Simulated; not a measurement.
# Quasiparticle gap of CaF2 (Fluorite), part 2 of 2

How far does one-shot GW move the PBE gap of CaF2 (Fluorite)?

PBE, then G0W0 on it, plane waves, PAW. Known limits of the many-body steps: finite bands, screening cutoff and k mesh; no spin-orbit coupling in G0W0.

So far. Step 2 (Bands along the symmetry lines): Over mesh and path the gap is 7.301 eV, from k = (0.500, 0.000, 0.500) to k = Γ. The least direct gap found is 7.555 eV, at k = Γ.

In doubt: masses and optical values from hybrid runs of this build are listed as unsure (in some of the runs), which bears on the screening that GW takes from such a start.

## 3. G0W0 on the 6×6×6 mesh

G0W0 replaces the xc potential by a self-energy built once from the orbitals of the start. Levels are corrected in the window of bands that the input names, at points of the mesh.

This step: G0W0 on PBE, plane waves, PAW.

input.yaml

```yaml
crystal:
  lattice:
    - [0.0, 2.731, 2.731]
    - [2.731, 0.0, 2.731]
    - [2.731, 2.731, 0.0]
  atoms:
    - { symbol: Ca, position: [0.0, 0.0, 0.0] }
    - { symbol: F, position: [0.25, 0.25, 0.25] }
    - { symbol: F, position: [0.75, 0.75, 0.75] }
kpoints:
  mp_grid: { grid: [6, 6, 6] }
hamiltonian:
  xc: pbe
scf:
  occupations: { method: fixed }
gw:
  n_empty_bands: 261
  ecut_chi: 200.0
  qp_bands: [v2, c2]
  qp_kpoints: band_edges
  screening: { model: contour_deformation }
```

On the command line:

```bash
dft run input.yaml --threads 3 --pin off --max-ram 92160MiB --backend cuda --events-out ev --progress --plain --runs-dir out --devices 1 --max-vram 13GiB  # rebuilt from the run's record
```

Numbers of over 12 decimals in the logs are rounded to 6 here.

Log:

```text
GPUs: using 1 of 1 available (devices: 1).
[...]
GPU FFT provider: cuFFT
GPU libraries: cuBLAS 13.8.2, cuFFT 12.4.0, cuSOLVER 12.3.4
Crystal: 3 atoms, lattice volume = 40.738 Å³
Basis set: ecut = 420 eV, 821 PW (Γ)
Bands: 16, of which v1, the nominal top of the filled ones, is band 12 counted from 1 (11 counted from 0)
Symmetry: 48 space group operations
[...]
k-points: 16 of 216
[...]
GPU buffer pool allocated for 19683 grid points (all kernels)
[...]
SCF iter   1: F=—  HF=-3439.803417 eV  |F-HF|=—  |Δ(HF+E_count)|=         —  Δρ=6.22e-4  dr2=6.34e-5  ethr=1.77e-3  ⟨swp⟩=4.1  Hψ=1297  notcnv=0  defer=16
[...]
SCF iter   7: F=-3439.803808 eV  HF=-3439.803808 eV  |F-HF|=4.22e-9  |Δ(HF+E_count)|=   7.19e-8  Δρ=3.60e-6  dr2=4.80e-9  ethr=4.17e-10  ⟨swp⟩=5.6  Hψ=1138  notcnv=0
SCF 1 converged in 7 iterations: F = -3439.803808 eV  dr2 = 4.80e-9
[...]
NSCF: frozen V_eff on 16 k-points, pencils in batches of 32, up to order 64
the band table was solved once the SCF had ended and its energy, with any forces and stress, was formed, with the checks that follow a solve (1364 applications of the Hamiltonian). They found nothing against the state; the energy, forces and stress were not computed again (output.eigenvalues in the input reference)
[...]
NSCF: frozen V_eff on 16 k-points
G₀W₀ screening: q 1/16
[... further progress lines ...]
[...]
SCF converged after 7 iterations
Free energy (F): -3439.803808 eV
[...]
Internal energy: -3439.803808 eV  (E = F + TS)
E sigma→0 (E₀):  -3439.803808 eV
Fermi energy:    3.326241 eV
[...]
--- Band table (eV; the first three rows and the last of 16) ---
  k-point 0: bands = [... 8 lower, 1.2227, 3.0716, 3.0716, 3.0716, 10.6274, 12.4977, 12.4977, 14.5524]
  k-point 1: bands = [... 8 lower, 1.4385, 2.7732, 2.9485, 2.9485, 11.3001, 12.5530, 12.5530, 14.3153]
  k-point 2: bands = [... 8 lower, 1.8552, 2.2841, 2.6729, 2.6729, 12.5040, 12.6606, 12.6606, 14.1258]
  k-point 15: bands = [... 8 lower, 1.9750, 2.6158, 3.0223, 3.2647, 11.6804, 13.0270, 13.1748, 13.6007]
--- G₀W₀: contour deformation, 6 samples at zero and on the imaginary axis and 2 off it, 216 q-points, 261 empty bands' worth ---
  eigenvalues of the whole cell's RPA ε∞ on this k-mesh (on a slab, of 1 + 4πα/V) = 2.1888, 2.1888, 2.1888; static W/v taken at q = 0 is 0.456868
  bands read: the sum over 273 bands ends inside a degenerate multiplet in 2 slots, whose members it reads at an even weight; the widest, k=0: bands 272 to 274 (counted from 1) at 2/3 each
  gw.qp_kpoints: band_edges: 16 of 16 stored k-points solved, in 2 passes; an edge of the gap read off the rows below is read off those points alone
    ik  band        ε_KS         Σx   Σc(E_QP)       V_xc       Z   E_QP_lin       E_QP  E_QP is
     0    11      3.0716   -31.6496     5.4169   -23.9150  0.7905     0.6964     0.7539  root
     0    12      3.0716   -31.6496     5.4169   -23.9150  0.7905     0.6964     0.7539  root
     0    13     10.6274    -5.9944    -3.3401   -10.2757  0.8833    11.5728    11.5686  root
     0    14     12.4977    -7.9427    -4.7651   -15.6105  0.8530    15.4726    15.4004  root
     1    11      2.9485   -31.4241     5.4047   -23.6868  0.7903     0.5568     0.6159  root
     1    12      2.9485   -31.4241     5.4047   -23.6868  0.7903     0.5568     0.6159  root
     1    13     11.3001    -6.6369    -3.3079   -10.9641  0.8786    12.3246    12.3195  root
     1    14     12.5530    -8.1272    -4.7469   -15.7743  0.8518    15.5259    15.4532  root
     2    11      2.6729   -31.0755     5.4107   -23.2941  0.7894     0.2389     0.3022  root
     2    12      2.6729   -31.0755     5.4107   -23.2941  0.7894     0.2389     0.3022  root
     2    13     12.5040    -7.3806    -3.6694   -12.6423  0.8689    14.1115    14.0963  root
     2    14     12.6606    -8.3576    -4.7444   -16.0107  0.8498    15.6439    15.5693  root
     3    11      2.4912   -31.0187     5.4498   -23.1669  0.7882     0.0223     0.0892  root
     3    12      2.4912   -31.0187     5.4498   -23.1669  0.7882     0.0223     0.0892  root
     3    13     12.7124    -8.3964    -4.7614   -16.0776  0.8491    15.7084    15.6322  root
     3    14     12.7124    -8.3964    -4.7614   -16.0776  0.8491    15.7084    15.6322  root
     4    11      3.0825   -31.7016     5.4205   -23.9702  0.7904     0.7144     0.7716  root
     4    12      3.0825   -31.7016     5.4205   -23.9702  0.7904     0.7144     0.7716  root
     4    13     11.5143    -6.9108    -3.2948   -11.2665  0.8764    12.5808    12.5751  root
     4    14     12.4304    -8.0054    -4.6241   -15.3964  0.8541    15.2607    15.1974  root
     5    11      2.9301   -31.4057     5.4036   -23.6725  0.7901     0.5413     0.6005  root
     5    12      2.9566   -31.5045     5.4158   -23.7640  0.7900     0.5731     0.6320  root
     5    13     12.0614    -8.0843    -3.9189   -14.1092  0.8598    14.1982    14.1673  root
     5    14     12.8655    -8.2786    -4.8950   -16.1838  0.8483    15.9593    15.8757  root
     6    11      2.6335   -31.0526     5.4198   -23.2667  0.7888     0.2038     0.2674  root
     6    12      2.7689   -31.2492     5.4143   -23.4827  0.7894     0.3549     0.4167  root
     6    13     12.1759    -8.0057    -4.1887   -14.5838  0.8567    14.6083    14.5653  root
     6    14     12.8702    -8.4446    -4.8498   -16.2788  0.8475    15.9369    15.8546  root
     7    11      2.3474   -30.5519     5.4011   -22.7385  0.7886    -0.1332    -0.0649  root
     7    12      2.9924   -31.5462     5.4133   -23.8168  0.7900     0.6181     0.6763  root
     7    13     12.2237    -7.6339    -4.1606   -14.0881  0.8595    14.5558    14.5172  root
     7    14     12.7219    -8.5438    -4.7356   -16.1920  0.8485    15.7102    15.6345  root
     8    11      2.6171   -30.8401     5.3799   -23.0837  0.7898     0.1766     0.2406  root
     8    12      3.0989   -31.7400     5.4213   -24.0136  0.7903     0.7369     0.7938  root
     8    13     12.0121    -7.1798    -3.5135   -12.1088  0.8709    13.4390    13.4275  root
     8    14     12.5670    -8.4157    -4.6800   -15.9654  0.8506    15.5077    15.4366  root
     9    11      3.0367   -31.5930     5.4090   -23.8813  0.7901     0.6769     0.7340  root
     9    12      3.0367   -31.5930     5.4090   -23.8813  0.7901     0.6769     0.7340  root
     9    13     11.7474    -8.2522    -3.9436   -14.4150  0.8583    14.0011    13.9665  root
     9    14     13.1554    -8.4143    -5.0632   -16.6111  0.8449    16.3858    16.2890  root
[...]
13    11      2.7186   -31.0428     5.3994   -23.2960  0.7894     0.3094     0.3711  root
    13    12      3.0799   -31.6481     5.4090   -23.9428  0.7902     0.7271     0.7836  root
    13    13     11.9195    -8.0496    -4.0123   -14.3053  0.8585    14.1990    14.1630  root
    13    14     12.9481    -8.3418    -4.8801   -16.2098  0.8477    16.0188    15.9359  root
    14    11      2.9901   -31.4791     5.3962   -23.7787  0.7900     0.6283     0.6860  root
    14    12      3.0424   -31.5583     5.4204   -23.8277  0.7901     0.6746     0.7321  root
    14    13     11.8884    -8.0527    -4.0108   -14.3147  0.8583    14.1760    14.1396  root
    14    14     12.9756    -8.5010    -4.8986   -16.4176  0.8464    16.0794    15.9936  root
    15    11      3.0223   -31.4522     5.3853   -23.7771  0.7900     0.6759     0.7325  root
    15    12      3.2647   -31.9754     5.4430   -24.2495  0.7904     0.9269     0.9817  root
    15    13     11.6804    -8.1849    -3.9154   -14.2938  0.8586    13.9075    13.8739  root
    15    14     13.0270    -9.2803    -4.7361   -17.0070  0.8522    16.0908    16.0176  root
```

It took 12 s on 1 × NVIDIA H100 80GB HBM3 (shared by 6 runs) with 3 threads of AMD EPYC 7R13 (Zen 3), shared host; peak memory 1.3 GiB.

This step gave:

* bands summed: 273
* RPA ε∞ on this mesh (eigenvalues): 2.189, 2.189, 2.189
* plane waves in the screening matrix: 259
* q-points in the mesh: 216
* G0W0 gap over the corrected points: 10.52 eV
* k of the valence top: 0, -0.5, -0.5
* k of the conduction bottom: 0, 0, 0
* starting gap on the mesh: 7.301 eV
* Z at the valence top: 0.7905
* Z at the conduction bottom: 0.8833
* least direct G0W0 gap over the corrected points: 10.81 eV

Over all 16 irreducible mesh points the G0W0 gap is 10.516 eV, from k = (0.000, -0.500, -0.500) to k = Γ. The PBE gap of this run on the mesh is 7.301 eV. The two states that bound the G0W0 gap lie that far apart at the start, so the correction of the gap is 10.516 − 7.301 = +3.215 eV. The start of this run differs from the step before in mesh (8×8×8 and 6×6×6).

Labels follow the order of the start: v1 is the top filled band, c1 the lowest empty one; levels that stay degenerate share a row, the window can cut a multiplet, doubted levels are not marked in this list, bands outside the window were not corrected, and the list may be a part of the corrected levels. Levels before and after the correction, in eV, zero at the valence-band top of each column:

```csv
,conduction bottom,valence top
Kohn-Sham,7.30,0.00
G0W0,10.52,0.00
```

```csv
,level,occupation,energy (eV)
Kohn-Sham,Γ v2-v1,2,-0.255
Kohn-Sham,Γ c1,0,7.301
Kohn-Sham,Γ c2,0,9.171
Kohn-Sham,(0 -0.5 -0.5) v2,2,-0.361
Kohn-Sham,(0 -0.5 -0.5) v1,2,0.000
Kohn-Sham,(0 -0.5 -0.5) c1,0,8.127
Kohn-Sham,(0 -0.5 -0.5) c2,0,9.523
G0W0,Γ v2-v1,2,-0.298
G0W0,Γ c1,0,10.516
G0W0,Γ c2,0,14.348
G0W0,(0 -0.5 -0.5) v2,2,-0.384
G0W0,(0 -0.5 -0.5) v1,2,0.000
G0W0,(0 -0.5 -0.5) c1,0,12.534
G0W0,(0 -0.5 -0.5) c2,0,14.784
```

The parts of the quasiparticle energy for the two states that bound the G0W0 gap, in eV on the run's own scale (QP = start + Σx + Σc − Vxc, with Σc at the quasiparticle energy):

```csv
edge,k,band,start,Σx,Σc,Vxc,Z,QP
valence top,"(0.000, -0.500, -0.500)",12,3.326,−32.076,5.444,−24.358,0.790,1.052
conduction bottom,Γ,13,10.627,−5.994,−3.340,−10.276,0.883,11.569
```

## 4. Side by side

Each gap is the least one over the points named; times are wall times on shared hosts, not benchmarks. A G0W0 time includes the run's own self-consistent start. Rows marked * are further runs, not shown as steps, whose inputs differ from the G0W0 step on the same start in the columns given; solver thresholds can differ too. Symmetry makes (0.500, 0.000, 0.500) and (0.000, -0.500, -0.500) one point.

```csv
level,mesh,"files, cutoff","bands summed, screening",points,gap (eV),valence top,conduction bottom,least direct gap (eV),time
PBE,8×8×8,"soft_2 PAW, 420 eV",-,mesh and path,7.301,"(0.500, 0.000, 0.500)",Γ,7.555,4.5 s
G0W0@PBE*,6×6×6,"soft_2 PAW, 420 eV","54, 60 eV",all 16 irreducible mesh points,10.435,"(0.000, -0.500, -0.500)",Γ,10.734,8.6 s
G0W0@PBE*,6×6×6,"soft_2 PAW, 420 eV","133, 120 eV",all 16 irreducible mesh points,10.338,"(0.000, -0.500, -0.500)",Γ,10.642,13 s
G0W0@PBE,6×6×6,"soft_2 PAW, 420 eV","273, 200 eV",all 16 irreducible mesh points,10.516,"(0.000, -0.500, -0.500)",Γ,10.815,12 s
G0W0@PBE*,4×4×4,"soft_2 PAW, 420 eV","133, 120 eV",all 8 irreducible mesh points,10.345,"(0.000, -0.500, -0.500)",Γ,10.650,6.7 s
G0W0@PBE*,6×6×6,"soft_2 PAW, 420 eV","133, 120 eV, plasmon pole",all 16 irreducible mesh points,10.350,"(0.000, -0.500, -0.500)",Γ,10.662,16 s
```

## 5. Summary of results

- PBE gap over mesh and path: 7.301 eV, from k = (0.500, 0.000, 0.500) to k = Γ
- G0W0@PBE gap over all 16 irreducible mesh points: 10.516 eV, from k = (0.000, -0.500, -0.500) to k = Γ
- GW settings: 6×6×6 mesh, 261 empty bands, screening to 200 eV
- known limits: finite bands, screening cutoff and k mesh; no spin-orbit coupling in G0W0

In words: Over all 16 irreducible mesh points the G0W0 gap is 10.516 eV, from k = (0.000, -0.500, -0.500) to k = Γ. The PBE gap of this run on the mesh is 7.301 eV. The two states that bound the G0W0 gap lie that far apart at the start, so the correction of the gap is 10.516 − 7.301 = +3.215 eV. The valence state moves by 1.052 − 3.326 = −2.274 eV and the conduction state by 11.569 − 10.627 = +0.942 eV, on the run's own scale; with 54 bands the edge states move by −2.095 and +1.039 eV, so the split between the edges depends on the bands and cutoff. Both edges that PBE shows over mesh and path lie at k points where levels were corrected. Levels at other points were not corrected, so a lower G0W0 gap elsewhere in the zone is not ruled out. From 54 bands and 60 eV to 273 bands and 200 eV the gap moves by 10.516 − 10.435 = +0.081 eV (rung by rung 10.435, 10.338, 10.516 eV); bands and screening cutoff rise together, so their parts are not told apart. The gap turns back along the series (10.435, 10.338, 10.516 eV), so no line is drawn and the limit is not known. With the 4×4×4 mesh in place of the 6×6×6 mesh and all else as in the G0W0@PBE row with 133 bands, the gap differs by 10.345 − 10.338 = +0.007 eV, and that of the start by 7.301 − 7.301 = +0.000 eV. With the plasmon pole model in place of the contour deformation model and all else as in the G0W0@PBE row with 133 bands, the gap differs by 10.350 − 10.338 = +0.012 eV. G0W0 on other starts in this series, not shown as steps and not all at these settings: 11.302 eV on HSE06 (6×6×6, soft_2 PAW, 133 bands, 120 eV) and 10.364 eV on LDA (6×6×6, soft_2 PAW, 133 bands, 120 eV). The G0W0 runs are scalar-relativistic. G0W0@PBE runs of this series with other atomic data on the same mesh, not shown as steps, give 10.334 eV (hard PAW, 1050 eV, 133 bands, screening to 120 eV; the table's row with the same empty bands and screening cutoff has 10.338 eV); where bands and cutoffs differ too, the part of the files is not isolated.

[Paths, hosts, dates, memory and timing lines, banners, echoed tables and standing remarks are left out of the program output.]

[Logs are printed without paths, hosts, clocks, repeated set-up lines and the standing remarks that a program may print on its own settings, such as how far it seeks lower states.]

[Runs of the session that timed out or met a known fault of the program may be left out.]

[Cells called generated may have been cut or substituted from an entry of the Crystallography Open Database or the Materials Project.]

[Hosts, paths, dates, database ids (printed as entryN), source tags and the programs' standing remarks are cut or masked in the printed files.]

[Where an RPA ε∞ is given, it is that of the G0W0 mesh and is not shown converged in it. Names of k-points follow the symmetry that the program found, which can be lower than the space group named. Band edges on a path are those of the sampled points; other points can move an edge, and change direct to indirect where valleys lie close.]

[Hybrid gaps are those of their k-mesh and are not shown converged in it.]
